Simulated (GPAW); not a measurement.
An input for GPAW 26.7.0 (KI (Pm-3m)):

```python
import json
import numpy as np
from gpaw.mpi import world
from gpaw.response.g0w0 import G0W0

gw = G0W0('full.gpw',
    filename='gw',
    kpts=[0, 7],
    bands=(6, 10),
    ecut=80,
    nbands=128,
    integrate_gamma='WS',
    ppa=True)
gw.calculate()
res = {mode: {k: v for k, v in r.items() if k != 'sigma_eskwn'}
       for mode, r in gw.all_results.items()}

if world.rank == 0:
    with open('result.json', 'w') as f:
        json.dump(res, f, default=lambda x: x.tolist())
```

```sh
mpirun -n 4 gpaw python run.py
```

The stored states that it reads are on a 4×4×4 mesh. It takes space group Pm-3m (No. 221, cubic). The conventional cell has a = 4.291 Å, b = 4.291 Å, c = 4.291 Å, α = 90.00°, β = 90.00°, γ = 90.00°. K has 8 I at 3.72 Å nearest. Nearest to I lie 8 K at 3.72 Å. Farther neighbours and most contacts between anions are not listed.

Q: Estimate wall time and host memory on 4 MPI ranks of Arm Neoverse V2, shared host.

It took 31 s; on shared hardware allow 15 s to 61 s. Peak host memory was 1.1 GiB.

The screening grows as filled bands × empty bands × pairs of k points, times the square of the screening basis for the matrix.

[Paths, hosts, dates, memory and timing lines, banners, echoed tables and standing remarks are left out of the program output.]

[Logs are printed without paths, hosts, clocks, repeated set-up lines and the standing remarks that a program may print on its own settings, such as how far it seeks lower states.]

[Runs of the session that timed out or met a known fault of the program may be left out.]

[Hosts, paths, dates, database ids (printed as entryN), source tags and the programs' standing remarks are cut or masked in the printed files.]
